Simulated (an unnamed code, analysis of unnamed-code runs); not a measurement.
# TiAl2O5 (Cmcm): V_O (site 2), q = 0, part 2 of 2

Wanted: the geometry of V_O (site 2) at charge 0 in TiAl2O5 (Cmcm), and the states that it brings. We take a cell of 64 host atoms with 1 O taken out.

unnamed code; plane-wave PAW DFT, PBEsol; relaxation and single points of a defect supercell.

So far: Set-up; Geometry, PBEsol.

### Step 3. Levels and charges at this geometry

Level of this step: plane-wave PAW DFT, PBEsol; single point of a neutral defect supercell on the structure relaxed with PBEsol (unnamed code).

This run also reports how far each state near the gap is spread.

The input, q0.point/input.yaml:

```yaml
crystal:
  checkpoint: "../q0.relax_smeared.run"
  host: checkpoint
basis:
  ecutwfc: 420
  xc_grid: 2
hamiltonian:
  xc: pbesol
kpoints:
  mp_grid: { grid: [1, 1, 1] }
scf:
  occupations: { method: fermi_dirac, width: 0.01 }
  max_iter: 80
output:
  forces: true
  eigenvalues: true
  charged_corrections:
    epsilon: [4.04, 4.01, 4.42]
    static_epsilon: [10.47, 9.5, 23.16]
    defect_position: [0.25, 0.312351, 0.433257]
  eigenstates: { localisation: true }
  populations: true
  band_densities: [{ bands: [v1, v1] }, { bands: [c1, c1] }]
  write_density: true
  write_potential: true
  volumetric_format: npy
  elf: true
checkpoint:
  read: "../q0.relax_smeared.run"
  write: "../q0.point.run"
  compress: false
  write_wavefunctions: false
  write_every: 100000
```

Command:

```sh
$ dft run input.yaml --threads 4 --pin off --max-ram 7536MiB --backend cpu --events-out ev --progress --plain --runs-dir out
```

Numbers of over 12 decimals in the logs are rounded to 6 here.

The program printed:

```text
[...]
crystal.checkpoint: the structure is that of <dir>, a `relax` run, at its step 7: its result, under pbesol at a charge of 0 e; 63 atoms read, 0 with a starting moment; crystal.structure_sha256 for this input is
[...]
Crystal: 63 atoms, lattice volume = 650.486 Å³
Basis set: ecut = 420 eV, 12695 PW (Γ), exchange–correlation on 100×128×144 points (8 copies of the dense FFT grid, shifted against one another)
Bands: 252, of which v1, the nominal top of the filled ones, is band 189 counted from 1 (188 counted from 0)
Symmetry: 1 space group operations
[...]
k-points: 1
[...]
SCF iter   1: F=—  HF=-50148.510903 eV  |F-HF|=—  |Δ(HF+E_count)|=         —  Δρ=2.32e-6  dr2=3.81e-8  ethr=3.19e-11  ⟨swp⟩=4.0  Hψ=626  notcnv=0
[...]
SCF iter   2: F=-50148.510903 eV  HF=-50148.510903 eV  |F-HF|=4.63e-9  |Δ(HF+E_count)|=   1.57e-9  Δρ=1.30e-6  dr2=1.25e-8  ethr=1.01e-11  ⟨swp⟩=7.0  Hψ=1283  notcnv=0
SCF 1 converged in 2 iterations: F = -50148.510903 eV  dr2 = 1.25e-8
[...]
SCF converged after 2 iterations
Free energy (F): -50148.510903 eV
[...]
Internal energy: -50148.510903 eV  (E = F + TS)
E sigma→0 (E₀):  -50148.510903 eV
Fermi energy:    9.407443 eV
[...]
--- Forces (eV/Å), atoms counted from 1 ---
  atom   1  Ti    -0.00100268     0.00053199     0.00019160
  atom   2  Ti     0.00009338    -0.00026889    -0.00052055
  [... 7 atoms left out ...]
  atom  10  Al    -0.00123068    -0.00054198     0.00111733
  atom  11  Al     0.00037564     0.00025118     0.00078988
  [... 5 atoms left out ...]
  atom  17  O      0.00099823     0.00045667     0.00042278
  [... 6 atoms left out ...]
  atom  24  O      0.00069201     0.00015664    -0.00014398
  [... 4 atoms left out ...]
  atom  29  O      0.00001889    -0.00023297    -0.00065832
  [... 12 atoms left out ...]
  atom  42  Al     0.00105946     0.00033350    -0.00033701
  [... 5 atoms left out ...]
  atom  48  O     -0.00163132     0.00184252    -0.00110379
  [... 7 atoms left out ...]
  atom  56  O      0.00016202     0.00041042     0.00073507
  [... 5 atoms left out ...]
  atom  62  O      0.00018314    -0.00009519    -0.00094879
  [... 1 atom left out ...]
  max |Σ_I F_I| component: 5.12e-5 eV/Å
--- Band table (eV) ---
[...]
--- Löwdin populations: 63 sites ---
  site symbol       q [e]
     0     Ti     10.5933
     1     Ti     10.6973
  [... 7 atoms left out ...]
     9     Al      1.8803
    10     Al      1.9990
  [... 5 atoms left out ...]
    16      O      6.7857
  [... 6 atoms left out ...]
    23      O      6.6459
  [... 4 atoms left out ...]
    28      O      6.6753
  [... 12 atoms left out ...]
    41     Al      1.9998
  [... 5 atoms left out ...]
    47      O      6.7857
  [... 7 atoms left out ...]
    55      O      6.6458
  [... 5 atoms left out ...]
    61      O      6.6703
  [... 1 atom left out ...]
  spilling = 0.006213 (of n_electrons = 378.000000)
--- Band densities, each state counted as filled ---
  window                                       electrons  max residual (eV)  cut levels
  bands: [v1, v1]                               2.000000             2.9e-9           0
  bands: [c1, c1]                               2.000000             7.4e-5           0
```

It took 4 s on 4 threads of Intel Xeon Platinum 8259CL at 2.50GHz (Skylake/Cascade Lake), shared host; peak memory 0.96 GiB.

From eigenstates.tsv, first k-point; energies on the run's zero. The participation number counts the atoms that a state is spread over, of 63; bands count from 0.

```csv
spin,band,energy (eV),occupation,participation,largest share on,share
both,183,6.165,2.00,23.5,O18,0.10
both,184,6.230,2.00,29.6,O30,0.06
both,185,6.247,2.00,28.4,O18,0.06
both,186,6.286,2.00,22.0,O47,0.09
both,187,6.650,2.00,35.8,O53,0.04
both,188,9.057,2.00,10.9,Al42,0.16
both,189,9.758,0.00,11.9,Ti33,0.15
both,190,9.944,0.00,7.4,Ti33,0.30
both,191,10.000,0.00,7.4,Ti1,0.22
both,192,10.029,0.00,8.1,Ti3,0.22
both,193,10.051,0.00,7.8,Ti33,0.25
```

Under PBEsol at the zone centre alone, the highest filled state is spread over 11 of 63 atoms, and the lowest empty one, 0.70 eV above it, is spread over 12 of 63 atoms.

Valence electrons by atom (Löwdin), nearest atoms first, with the excess over far atoms of the same element, which can also hold differences between inequivalent host sites (the log counts sites from 0):

```csv
atom,distance from the centre (Å),electrons,excess
Al42,1.82,2.000,0.221
Al11,1.83,1.999,0.220
Al10,2.05,1.880,0.102
Ti2,2.10,10.697,0.107
O48,2.47,6.786,0.068
O17,2.47,6.786,0.068
O29,2.51,6.675,-0.043
O56,2.54,6.646,-0.072
```

Smooth density of the highest filled band in the bc plane at fractional x = 0.250, through the centre, with atoms of Ti and Al and O within 0.45 Å of it.

Ten steps, logarithmic in the rise over the least value, from '_' (0.00 Å⁻³) to '@' (0.20 Å⁻³), each cell a mean:
```
__________________________________..________________
..____________________________________________..----
..______________________________________________::--
________________________________________________....
________________________________________..........__
________..--::__________________________......______
________..--==..______________________........______
__________....__________________________________..__
__________....::::::..__________________________....
__________--========--::..__________________________
________::++********++==::..________________________
..::::..==##%%%%%%##**++==::..______________________
::====..++##%%@@@@%%##**==--..______________________
::####--==##%%@@@@@@%%**++--..________________..::::
**####--==##@@@@@@%%##**==::..______________..::--==
##**--..==%%@@@@%%%%##++==::________________..::--++
--::..--++%%%%####**++==--..__________________..::--
____..++%%@@##--====----..__________..::--::________
..::..##@@%%**--__..::....____________..--::________
--**++++%%##::..________________________....________
==%%%%------____..______________________________::--
##**++--______..--::__________________________..--++
++--____________....____________________________--==
::..____________________________________________..::
```
Columns run along b (9.4 Å), rows up along c (9.6 Å). Atoms in or near the plane, at fractional coordinates: Ti at (0.19, 0.25), Ti at (0.81, 0.75), Al at (0.14, 0.95), Al at (0.86, 0.06), Al at (0.14, 0.56), Al at (0.86, 0.44), O at (0.31, 0.07), O at (0.69, 0.93), O at (0.69, 0.57), O at (0.04, 0.12), O at (0.95, 0.88), O at (0.76, 0.25), O at (0.24, 0.75), O at (0.05, 0.38) and more.

Smooth density of the lowest empty band in the bc plane at fractional x = 0.250, through the centre, with atoms of Ti and Al and O within 0.45 Å of it.

Ten steps, logarithmic in the rise over the least value, from '_' (0.00 Å⁻³) to '@' (0.20 Å⁻³), each cell a mean:
```
::::::::::::::::::::::::::::::::::::::::::::::::::::
::::::::::::::::::::::::::::::::::::::::::::::::::::
::::::::::::::::::::::::::::::::::::::::::::::::--==
::::::::::::::::::::::::::::::::::::::::::--::::::::
::::::::::::::::::::::::::::::::::::::::**%%++..::::
::::::::::::::::::::::::::::::::::::::..%%@@##__::::
::::::::::::::::::::::::::::::::::::::..##@@**..::::
::::::::::::::::::::::::::::::::::::::::==++--::::::
::::::::::::::::::::::::::::::::::::::::::::::::----
::::::::::::::::::::::::::::::::::::::::::::::::----
::::::::::::::::::::::::::::::::::::::::::::::::::::
::::::::::::::::::::::::::::::::::::::::::::::::::::
::::::::::::::::::::::::::::::::::::::::::::::::::::
::::::::::::::::::::::::::::::::::::::::::::::::::::
::--::::::::::::::::::::::::::::::::::::::::::::::::
::::::::::::::::::::::::::::::::::::::::::::::::::::
::::::::**##==::::::::::::::::::::::::::::::::::::::
::::..--%%@@++..::::::::::::::::::::::::::::::::::::
::::::::##%%++..::::::::::::::::::::::::::::::::::::
::::::::====::::::::::::::::::::::::::::::::::::::::
::--::::::::::::::::::::::::::::::::::::::::::::::::
::--::::::::::::::::::::::::::::::::::::::::::::::::
::::::::::::::::::::::::::::::::::::::::::::::::::::
::::::::::::::::::::::::::::::::::::::::::::::::::::
```
Columns run along b (9.4 Å), rows up along c (9.6 Å). Atoms in or near the plane, at fractional coordinates: Ti at (0.19, 0.25), Ti at (0.81, 0.75), Al at (0.14, 0.95), Al at (0.86, 0.06), Al at (0.14, 0.56), Al at (0.86, 0.44), O at (0.31, 0.07), O at (0.69, 0.93), O at (0.69, 0.57), O at (0.04, 0.12), O at (0.95, 0.88), O at (0.76, 0.25), O at (0.24, 0.75), O at (0.05, 0.38) and more.

Valence density in the bc plane at fractional x = 0.250, through the centre, with atoms of Ti and Al and O within 0.45 Å of it. It is the smooth field of the valence electrons, not physical close to the nuclei.

Ten even steps from '0' (0.0 e/Å³) to '9' (9.4 e/Å³), each cell a mean:
```
00000000000000001442000000
10000000000000002663000133
30000000000000001331000267
10000000000000000000000144
00000231000000000001353110
00001474100000000002796100
00000353000000000001685100
00000110000000000000121122
20000000000000000110000256
20000000000000001452000255
00000000000000001563000011
00000000000000000221000000
00000000000000000000000000
24200000000000000000000000
47410000000000000000000001
24310000000000000000000000
01014520000000000012210000
00038951000000000026620000
00026840000000000014520000
12111210000000000001100000
46410001100000000000000001
46310014530000000000000001
11100014640000000000000000
00000001210000000000000000
```
Columns run along b (9.4 Å), rows up along c (9.6 Å). Atoms in or near the plane, at fractional coordinates: Ti at (0.19, 0.25), Ti at (0.81, 0.75), Al at (0.14, 0.95), Al at (0.86, 0.06), Al at (0.14, 0.56), Al at (0.86, 0.44), O at (0.31, 0.07), O at (0.69, 0.93), O at (0.69, 0.57), O at (0.04, 0.12), O at (0.95, 0.88), O at (0.76, 0.25), O at (0.24, 0.75), O at (0.05, 0.38) and more.

From the caveats of place-levels on the PBEsol run of this state at the zone centre alone, each cut to its opening words:

- charge 0: its only k-point is the zone centre, where a defect's energies can be off by tenths of an eV or more
- charge 0: its displacements don't fall off away from the defect: farther atoms stand 0.012 Å off the host's places

### Step 4. Results

```yaml
charge: 0
total_moment: none, the run has no spin polarisation
energy_gained_in_the_first_finished_relaxation_of_this_state_as_set_up: 0.72 eV, from the randomly displaced start
largest_displacement_from_the_ideal_sites: 0.07 Å
atoms_nearest_to_the_centre: Al 1.82, Al 1.83, Al 2.05, Ti 2.10, O 2.47, O 2.47, O 2.51 Å
highest_filled_state_at_the_first_k_point: spread over 11 of 63 atoms
lowest_empty_state_at_the_first_k_point: 0.70 eV above it, spread over 12 of 63 atoms
```

What this shows: At charge 0 the cell relaxes by 0.72 eV from its start (a figure that depends in part on that start) in its first finished relaxation; after the last one (PBEsol) atoms stand up to 0.07 Å from the ideal sites; at the first k-point the highest filled state is spread over 11 of 63 atoms and the lowest empty one lies 0.70 eV above it. place-levels (PBEsol) holds charge 0 at 0 μB (lowest) and 2 μB (0.27 eV over the lowest), and puts (+1/0) at 2.69 eV above the valence top, with a gap of 3.02 eV. The energy fell by 0.724 eV from the randomly displaced start; against the sites as typed, O59 ends farthest off, by 0.07 Å, once the mean shift is taken out. Keep in mind: sampling at the zone centre alone can move energies of charged and open-shell states by tenths of an eV or more in cells of this size; the images are only 7.2 Å apart; PBEsol makes the gap too small and tends to spread out bound carriers.

[Logs are printed without paths, hosts, clocks, repeated set-up lines and the standing remarks that a program may print on its own settings, such as how far it seeks lower states.]

[Hosts, paths, dates, database ids (printed as entryN), source tags and the programs' standing remarks are cut or masked in the printed files.]

[A defect's name tells the site on which it was built; relaxed atoms can leave that site.]

[For some hosts the program warned that the k-mesh of the response run may be too coarse for force constants and the static dielectric constant; such warnings are not shown here.]
